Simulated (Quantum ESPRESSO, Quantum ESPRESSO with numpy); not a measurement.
## CaS (Oldhamite): polar coupling, polarons and model mobilities

Aim: how strongly do carriers in CaS (Oldhamite) couple to the lattice, and what mobility can be expected?

Program: Quantum ESPRESSO 7.5. Level of theory: DFT PBE, scalar-relativistic, plane waves, GBRV ultrasoft pseudopotentials. Results are calculated unless marked as measured.

Report form: the programs' logs are mostly left out.

The database entry behind the starting cell differs from later determinations by our own check (0.1 to 0.3 % short, probably kX units), so it need not match the best structure at ambient conditions.

**1. The starting structure**

Symmetry: Fm-3m, No. 225, cubic system. Conventional cell: a = 5.686 Å, b = 5.686 Å, c = 5.686 Å, α = 90.00°, β = 90.00°, γ = 90.00°. Ca has 6 S at 2.84 Å nearest. Nearest to S lie 6 Ca at 2.84 Å. Farther neighbours and most contacts between anions are not listed.

**2. Ground state**

The self-consistent density of the unstrained cell, on which its band runs build.

Contents of scf.in:

```
&CONTROL
  calculation = 'scf'
  prefix      = 'x'
  outdir      = './tmp'
  pseudo_dir  = './pseudo'
  tprnfor     = .true.
  tstress     = .true.
/
&SYSTEM
  ibrav       = 0
  nat         = 2
  ntyp        = 2
  ecutwfc     = 40.0
  ecutrho     = 240.0
  occupations = 'fixed'
  nbnd        = 10
/
&ELECTRONS
  conv_thr         = 1.0d-12
  mixing_beta      = 0.7
  electron_maxstep = 100
/
ATOMIC_SPECIES
 Ca     40.0780  Ca.upf
 S      32.0600  S.upf
CELL_PARAMETERS angstrom
     0.000000000    2.843000000    2.843000000
     2.843000000    0.000000000    2.843000000
     2.843000000    2.843000000    0.000000000
ATOMIC_POSITIONS crystal
 Ca     0.000000000   0.000000000   0.000000000
 S      0.500000000   0.500000000   0.500000000
K_POINTS automatic
 8 8 8 0 0 0
```

Command:

```console
$ OMP_NUM_THREADS=1 mpirun -n 4 pw.x -nk 4 -in scf.in > scf.out
```

Elapsed: 4.7 s, on 4 MPI ranks of Intel Xeon Platinum 8488C (Sapphire Rapids), shared host; peak memory 0.08 GiB.

Numbers from this step:

| Property | Result |
| --- | --- |
| free energy | -1351.6152 eV |
| energy per atom | -675.8076 eV |
| volume per atom | 22.98 Å³ |
| pressure | 0.743 GPa |
| gap on the ground-state mesh | 2.355 eV |

At this level the gap is 2.35 eV on the k-mesh of the self-consistent run, which can miss the band edges.

**3. Curvature at the band edges**

Central differences along 13 directions give the curvature at each extremum. Two step lengths are used, which the caption names.

Contents of bands.in:

```
&CONTROL
  verbosity = 'high'
  calculation = 'bands'
  prefix      = 'x'
  outdir      = './tmp'
  pseudo_dir  = './pseudo'
/
&SYSTEM
  nbnd = 16
  ibrav       = 0
  nat         = 2
  ntyp        = 2
  ecutwfc     = 40.0
  ecutrho     = 240.0
  occupations = 'fixed'
/
&ELECTRONS
  diago_full_acc = .true.
  diago_thr_init = 1.0d-9
  conv_thr         = 1.0d-12
  mixing_beta      = 0.7
  electron_maxstep = 100
/
ATOMIC_SPECIES
 Ca     40.0780  Ca.upf
 S      32.0600  S.upf
CELL_PARAMETERS angstrom
     0.000000000    2.843000000    2.843000000
     2.843000000    0.000000000    2.843000000
     2.843000000    2.843000000    0.000000000
ATOMIC_POSITIONS crystal
 Ca     0.000000000   0.000000000   0.000000000
 S      0.500000000   0.500000000   0.500000000
K_POINTS crystal
 106
   0.000000000 -0.500000000 -0.500000000 1
   0.000000000 -0.481900900 -0.481900900 1
   0.018099100 -0.500000000 -0.481900900 1
   0.018099100 -0.481900900 -0.500000000 1
   0.012797996 -0.487202004 -0.474404007 1
  -0.012797996 -0.487202004 -0.500000000 1
   0.012797996 -0.474404007 -0.487202004 1
  -0.012797996 -0.500000000 -0.487202004 1
      [... 98 more points cut here ...]
```

Command:

```console
$ OMP_NUM_THREADS=1 mpirun -n 4 pw.x -nk 4 -in bands.in > bands.out
```

It took 5.9 s on 4 MPI ranks; peak memory 0.08 GiB.

Numbers from this step:

```
gap                             : 2.355 eV
least direct gap at the extrema : 3.164 eV
```

Principal masses from central differences at 0.008 and 0.03 1/Å; none where several bands meet, where no mass tensor could be fitted or where the gap at the point is too small for a parabola; 0.04 and 0.08 1/Å away from Γ, extrapolated to zero step, since the plane-wave count jumps with k. Band extrema:

| band | point | k1 | k2 | k3 | valleys in the zone | degeneracy | E - E_VBM (eV) | direct gap there (eV) | m1 (m_e) | m2 (m_e) | m3 (m_e) | DOS mass of one valley (m_e) | conductivity mass (m_e) | non-parabolicity (1/eV) |
| --- | --- | --- | --- | --- | --- | --- | --- | --- | --- | --- | --- | --- | --- | --- |
| conduction | X | 0 | -0.5 | -0.5 | 3 | 1 | 2.355 | 3.164 | 0.311 | 0.311 | 1.42 | 0.516 | 0.42 | - |
| valence | Γ | 0 | 0 | 0 | 1 | 3 | 0 | 4.166 | - | - | - | - | - | - |

The refined gap is 2.355 eV, within a few meV of the value on the ground-state mesh. The valence top is threefold here, which spin–orbit coupling would split.

**4. Deformation potentials**

Levels of different cells share no zero. Differences between bands need none; single edges are taken against the potential at the nuclei and a deep semicore band.

This step: DFT PBE, scalar-relativistic, plane waves, GBRV ultrasoft pseudopotentials (Quantum ESPRESSO with numpy post-processing).

Numbers from this step:

```yaml
bulk_modulus: 60.3 GPa
conduction_volume_potential: 5.813 eV, from the deepest semicore band
valence_volume_potential: 3.555 eV, from the deepest semicore band
c11: 131.3 GPa
c12: 24.7 GPa
c44: 33.8 GPa
shear_deformation_potential_b: -0.249 eV (Bir-Pikus, valence band at Γ)
shear_deformation_potential_d: -2.968 eV (Bir-Pikus, valence band at Γ)
u_of_the_x_valleys: 0.546 eV, Herring-Vogt Xi_u of that conduction valley
effective_acoustic_potentials: 5.83, 5.01 eV, electrons and holes, as the scattering model takes them: the volume part, with a shear part where a uniaxial potential or b and d were obtained; below cubic symmetry the r.m.s. over the strain directions that were run, each counted once
volume_deformation_potential_of_the_gap: 2.259 eV, dE_gap/dlnV
pressure_coefficient_of_the_gap: -37.4 meV/GPa
```

Central differences at +-0.01; hydro per unit volume strain; trig: xy = yz = xz; mean over a degenerate set; potential at the nuclei: smooth potential under a Gaussian of 0.2 Å, mean over atoms; neither reference gives absolute potentials. Deformation, by row:

| strain | band | point | kx (Å⁻¹) | ky (Å⁻¹) | kz (Å⁻¹) | dE/d(strain), from the electrostatic potential at the nuclei (eV) | the same from the deepest semicore band (eV) | lowest branch less the mean (eV) | highest branch less the mean (eV) |
| --- | --- | --- | --- | --- | --- | --- | --- | --- | --- |
| hydro | conduction | X | -1.105 | 0 | 0 | 4.359 | 5.813 | - | - |
| hydro | valence | Γ | 0 | 0 | 0 | 2.1 | 3.555 | 0 | 0 |
| zz | conduction | X | -1.105 | 0 | 0 | 4.177 | 5.634 | - | - |
| zz | conduction | X | 0 | 0 | -1.105 | 4.724 | 6.18 | - | - |
| zz | valence | Γ | 0 | 0 | 0 | 2.099 | 3.556 | -0.499 | 0.249 |
| trig | conduction | X | -1.105 | 0 | 0 | -0.019 | -0.015 | - | - |
| trig | valence | Γ | 0 | 0 | 0 | 0.004 | 0.008 | -10.28 | 5.14 |

One per cent more volume, by uniform scaling, moves the gap of 2.35 eV by +23 meV.

**5. Zone-centre phonons and dielectric response**

Polar scattering is set by the two dielectric constants and the longitudinal optical modes, which linear response at the zone centre gives.

This step: DFT PBE, scalar-relativistic, plane waves, GBRV ultrasoft pseudopotentials (Quantum ESPRESSO 7.5).

Contents of ph.in:

```
phonons
&INPUTPH
  prefix = 'x'
  outdir = './tmp'
  fildyn = 'g.dyn'
  tr2_ph = 1.0d-16
  epsil  = .true.
/
0.000000000 0.000000000 0.000000000
```

scf.in is that of step 2.

Command:

```console
$ OMP_NUM_THREADS=1 mpirun -n 4 ph.x -nk 4 -in ph.in > ph.out
```

Run time: 37 s. Hardware: 4 MPI ranks; peak memory 0.37 GiB; 2.5 min of CPU time.

This step gave:

- Γ frequencies: -6.75, -6.75, -6.75, 221.1, 221.1, 221.1 cm⁻¹ (negative: imaginary), no sum rule, no LO-TO term
- Γ symmetry: T_1u G_15 G_4- I, T_1u G_15 G_4- I, T_1u G_15 G_4- I, T_1u G_15 G_4- I, T_1u G_15 G_4- I, T_1u G_15 G_4- I

ε∞:

```
5.03 0.00 0.00
0.00 5.03 0.00
0.00 0.00 5.03
```

Born charge (rows field, columns displacement), before the sum rule (e), principal values of the symmetric part by kind of site:

| atom | atoms with these values | low | middle | high | mean |
| --- | --- | --- | --- | --- | --- |
| Ca1 | 1 | 2.36 | 2.36 | 2.36 | 2.36 |
| S2 | 1 | -2.37 | -2.37 | -2.37 | -2.37 |

In full for S2:

```
-2.37  0.00  0.00
 0.00 -2.37  0.00
 0.00  0.00 -2.37
```

Normalised displacements of the dynamical-matrix file; no sum rule. The modes at Γ (shares of kinetic energy by element, %) (negative means imaginary):

| mode | frequency (cm⁻¹) | symmetry | Ca % | S % |
| --- | --- | --- | --- | --- |
| 1 | -6.7 | T_1u G_15 G_4- I | 55 | 45 |
| 2 | -6.7 | T_1u G_15 G_4- I | 55 | 45 |
| 3 | -6.7 | T_1u G_15 G_4- I | 55 | 45 |
| 4 | 221.1 | T_1u G_15 G_4- I | 45 | 55 |
| 5 | 221.1 | T_1u G_15 G_4- I | 45 | 55 |
| 6 | 221.1 | T_1u G_15 G_4- I | 45 | 55 |

Displacements in mode 6 (221.1 cm⁻¹), the largest set to 1:
```
Ca1 -0.76  0.57  0.80
S2   0.95 -0.70 -1.00
```

The ε∞ is isotropic, 5.03. Mean Born charge (rows field, columns displacement), before the sum rule: Ca1 2.36, S2 -2.37 e.

**6. dynmat.x**

The dynamical matrix is diagonalised with the sum rule, and the modes' dipoles give the ionic part of the static constant.

Contents of dynmat.in:

```
&INPUT
  fildyn = 'g.dyn'
  asr    = 'simple'
  fileig = 'dynmat.eig'
  lperm  = .true.
/
```

Command:

```console
$ dynmat.x -in dynmat.in > dynmat.out
```

Run time: 0.67 s. Hardware: 1 thread; peak memory 0.37 GiB.

Numbers from this step:

- frequencies: 0, 0, 0, 221.3, 221.3, 221.3 cm⁻¹

Unit eigenvectors of the mass-weighted matrix after the sum rule; no LO-TO term. Modes at Γ, with each element's share of the kinetic energy:

| mode | frequency (cm⁻¹) | symmetry | Ca % | S % |
| --- | --- | --- | --- | --- |
| 1 | 0.0 | T_1u G_15 G_4- I | 56 | 44 |
| 2 | 0.0 | T_1u G_15 G_4- I | 56 | 44 |
| 3 | 0.0 | T_1u G_15 G_4- I | 56 | 44 |
| 4 | 221.3 | T_1u G_15 G_4- I | 44 | 56 |
| 5 | 221.3 | T_1u G_15 G_4- I | 44 | 56 |
| 6 | 221.3 | T_1u G_15 G_4- I | 44 | 56 |

Each mode apart, no LO-TO term. Infrared lines, with heights relative to the strongest:

| position (cm⁻¹) | lines merged | label | IR intensity, relative |
| --- | --- | --- | --- |
| 221 | 3 | T_1u G_15 G_4- I | 100 |

ε₀ (ions relaxed, fixed cell):

```
11.89  0.00  0.00
 0.00 11.89  0.00
 0.00  0.00 11.89
```

The highest mode in this list at Γ, 221.3 cm⁻¹, has its largest share on S (56 % of the kinetic energy). The infrared spectrum is led by the line at 221 cm⁻¹ (T_1u G_15 G_4- I).

**7. Zone-centre modes with the field of longitudinal waves**

Contents of dynmat.in:

```
&INPUT
  fildyn = 'g.dyn'
  asr    = 'simple'
  fileig = 'dynmat.eig'
  q(1)   = 1.0
  q(2)   = 0.0
  q(3)   = 0.0
/
```

Command:

```console
$ dynmat.x -in dynmat.in > dynmat.out
```

Elapsed: 0.64 s, on 1 thread; peak memory 0.37 GiB.

This step gave:

| Quantity | Value |
| --- | --- |
| frequencies | 0, 0, 0, 221.3, 221.3, 340.3 cm⁻¹ |

**8. Models fed with these numbers**

The masses and dielectric data now enter closed formulas: Feynman's polaron for polar coupling, and, with the potentials and the stiffness, relaxation times for acoustic, polar and impurity scattering.

This step: DFT PBE, scalar-relativistic, plane waves, GBRV ultrasoft pseudopotentials (Quantum ESPRESSO with numpy post-processing).

Numbers from this step:

| Quantity | Value |
| --- | --- |
| electron hydrogenic level | 40.5 meV, effective-mass donor or acceptor, conductivity mass and static constant |
| electron bohr radius | 15 Å |
| hole hydrogenic level | 83.6 meV, effective-mass donor or acceptor, conductivity mass and static constant |
| hole bohr radius | 7.24 Å |
| Fröhlich estimate of the gap shift | -140.9 meV, zero-point, weak-coupling estimate |
| Wannier exciton binding | 153, 27.3 meV, with eps_inf and with eps_static |

Parabolic valleys; elastic rates added, polar scattering with in-scattering (Rode's ladder). Electrons at 300 K, model:

| n = N_ionised (cm^-3) | mobility (cm²/Vs) | \|S\| (uV/K) | conductivity (S/cm) | power factor (uW/cm K²) |
| --- | --- | --- | --- | --- |
| 1.00e15 | 79.4 | 1053 | 0.0127 | 0.0141 |
| 1.00e16 | 78.8 | 855 | 0.126 | 0.0923 |
| 1.00e17 | 75.7 | 659 | 1.21 | 0.527 |
| 1.00e18 | 65.6 | 469 | 10.5 | 2.31 |
| 1.00e19 | 52.9 | 283 | 84.8 | 6.8 |
| 1.00e20 | 46.2 | 123 | 740 | 11.2 |

Parabolic valleys; elastic rates added, polar scattering with in-scattering (Rode's ladder). Holes at 300 K, model:

| n = N_ionised (cm^-3) | mobility (cm²/Vs) | \|S\| (uV/K) | conductivity (S/cm) | power factor (uW/cm K²) |
| --- | --- | --- | --- | --- |
| 1.00e15 | 30.3 | 1111 | 0.00485 | 0.006 |
| 1.00e16 | 30.1 | 913 | 0.0483 | 0.0403 |
| 1.00e17 | 29.3 | 717 | 0.469 | 0.241 |
| 1.00e18 | 26.1 | 525 | 4.18 | 1.15 |
| 1.00e19 | 21.1 | 338 | 33.8 | 3.87 |
| 1.00e20 | 18.3 | 162 | 293 | 7.7 |

Isotropic Froehlich model, one effective LO mode; binding, v, w, mass and radius near 0 K, while the mobility takes v and w at 300 K. Polarons, by row:

| carrier | Froehlich alpha | alpha hw (meV) | Feynman binding energy (meV) | v | w | model mass v²/w² (band masses) | radius (Å) | Hellwarth mobility at 300 K (cm²/Vs) |
| --- | --- | --- | --- | --- | --- | --- | --- | --- |
| electron | 1.48 | 62.5 | 64 | 3.12 | 2.75 | 1.29 | 27.3 | 45.3 |
| hole | 1.86 | 78.4 | 80.8 | 3.18 | 2.69 | 1.39 | 19.3 | 16 |

300 K, model. Table of mobility by carriers; values in cm²/Vs:

| carriers (cm^-3) | electron, mobility | hole, mobility |
| --- | --- | --- |
| 1.0e15 | 79.4 | 30.3 |
| 1.0e16 | 78.8 | 30.1 |
| 1.0e17 | 75.7 | 29.3 |
| 1.0e18 | 65.6 | 26.1 |
| 1.0e19 | 52.9 | 21.1 |
| 1.0e20 | 46.2 | 18.3 |

Models at n = N_ionised = 1e16 cm^-3; no intervalley or optical deformation scattering. Table of electron mobility by temperature; values in cm²/Vs:

| temperature (K) | Hellwarth polaron | acoustic | polar optical | impurity | total |
| --- | --- | --- | --- | --- | --- |
| 100 | 575 | 6950 | 3400 | 13700 | 1640 |
| 150 | 154 | 3790 | 591 | 22100 | 465 |
| 200 | 82.7 | 2460 | 229 | 31300 | 201 |
| 300 | 45.3 | 1340 | 85 | 51600 | 78.8 |
| 400 | 33.6 | 869 | 52.3 | 74100 | 49 |
| 500 | 27.9 | 622 | 39.7 | 98500 | 37 |
| 700 | 22.2 | 376 | 29.4 | 1.5e5 | 26.9 |

Models at n = N_ionised = 1e16 cm^-3; no intervalley or optical deformation scattering. Table of hole mobility by temperature; values in cm²/Vs:

| temperature (K) | Hellwarth polaron | acoustic | polar optical | impurity | total |
| --- | --- | --- | --- | --- | --- |
| 100 | 203 | 2310 | 1310 | 7730 | 643 |
| 150 | 54.3 | 1250 | 228 | 12600 | 179 |
| 200 | 29.1 | 815 | 88.3 | 17900 | 76.8 |
| 300 | 16 | 444 | 32.8 | 29700 | 30.1 |
| 400 | 12 | 288 | 20.2 | 42700 | 18.7 |
| 500 | 10 | 206 | 15.3 | 56900 | 14.1 |
| 700 | 8.05 | 124 | 11.4 | 88000 | 10.2 |

Formulas: α = (e²/4πε₀ħ)(1/ε∞ − 1/ε₀)√(m/2ħω) with the density-of-states mass of one valley; Feynman's variational v and w at temperature (Ōsaka), with Hellwarth's mobility on the conductivity mass; acoustic rate ∝ D² kT g(E)/C; Brooks–Herring impurities; elastic rates added at each energy, and the polar term solved with its in-scattering on Rode's ladder of energies E ± ħω; hydrogenic level 13.6 eV · m/ε₀² on the conductivity mass.

The models took:

| Property | Result |
| --- | --- |
| masses from | DFT PBE, scalar-relativistic, plane waves, GBRV ultrasoft pseudopotentials  |
| coupling from | DFT PBE, scalar-relativistic, plane waves, GBRV ultrasoft pseudopotentials  |
| ε∞ | 5.026  |
| ε static | 11.89  |
| LO energy | 42.19 meV, effective (Hellwarth-Biaggio B) |
| longitudinal modulus | 115.7 GPa |
| potential reference | deepest semicore band  |
| electron DOS mass | 0.516 m_e, one valley and band |
| electron conductivity mass | 0.42 m_e |
| electron valleys or bands | 3  |
| electron deformation potential | 5.83 eV (0.5 at least) |
| hole DOS mass | 0.812 m_e, one valley and band |
| hole conductivity mass | 0.868 m_e |
| hole valleys or bands | 3  |
| hole deformation potential | 5.01 eV (0.5 at least) |

**9. What came out**

```yaml
electron_polaron: α = 1.48, binding 64 meV, Hellwarth mobility (polar modes) 45.3 cm²/Vs at 300 K
hole_polaron: α = 1.86, binding 80.8 meV, Hellwarth mobility (polar modes) 16 cm²/Vs at 300 K
electron_mobility_model_300_k_1e17_cm_minus3: 75.7 cm²/Vs
hole_mobility_model_300_k_1e17_cm_minus3: 29.3 cm²/Vs
electron_hydrogenic_level: 40.5 meV, effective-mass donor or acceptor, conductivity mass and static constant
electron_bohr_radius: 15 Å
hole_hydrogenic_level: 83.6 meV, effective-mass donor or acceptor, conductivity mass and static constant
hole_bohr_radius: 7.24 Å
froehlich_estimate_of_the_gap_shift: -140.9 meV, zero-point, weak-coupling estimate
wannier_exciton_binding: 153, 27.3 meV, with eps_inf and with eps_static
```

In words: Both carriers couple with intermediate strength, and form large polarons of raised mass. The continuum model cannot tell whether a carrier traps itself on a few atoms, as holes do in many halides and oxides. Two models stand side by side: the polaron model dresses the carrier and counts polar modes alone, while the relaxation-time model keeps the bare mass and adds acoustic and impurity scattering, so their mobilities need not agree. Hellwarth's formula also reads low where kT is well under the phonon energy, by about 3kT/2ħω. For electrons at 300 K and 1e16 cm⁻³ the polar optical scattering limits the model's mobility. For holes at 300 K and 1e16 cm⁻³ the polar optical scattering limits the model's mobility. These are closed-form models on parabolic, isotropic bands, good for trends. They leave out intervalley, optical deformation and piezoelectric scattering, so where polar coupling is weak the mobilities can be several times too high, for holes up to ten times. Semilocal functionals usually give gaps that are too small, and light masses that are too light along with them. Without spin–orbit coupling the valence top is threefold; the coupling would split off one band and change the heavy-hole masses.

[Launcher and loader lines and one remark on files are left out of these logs.]

[Logs are printed without paths, hosts, clocks, repeated set-up lines and the standing remarks that a program may print on its own settings, such as how far it seeks lower states.]

[Hosts, paths, dates, database ids (printed as entryN), source tags and the programs' standing remarks are cut or masked in the printed files.]
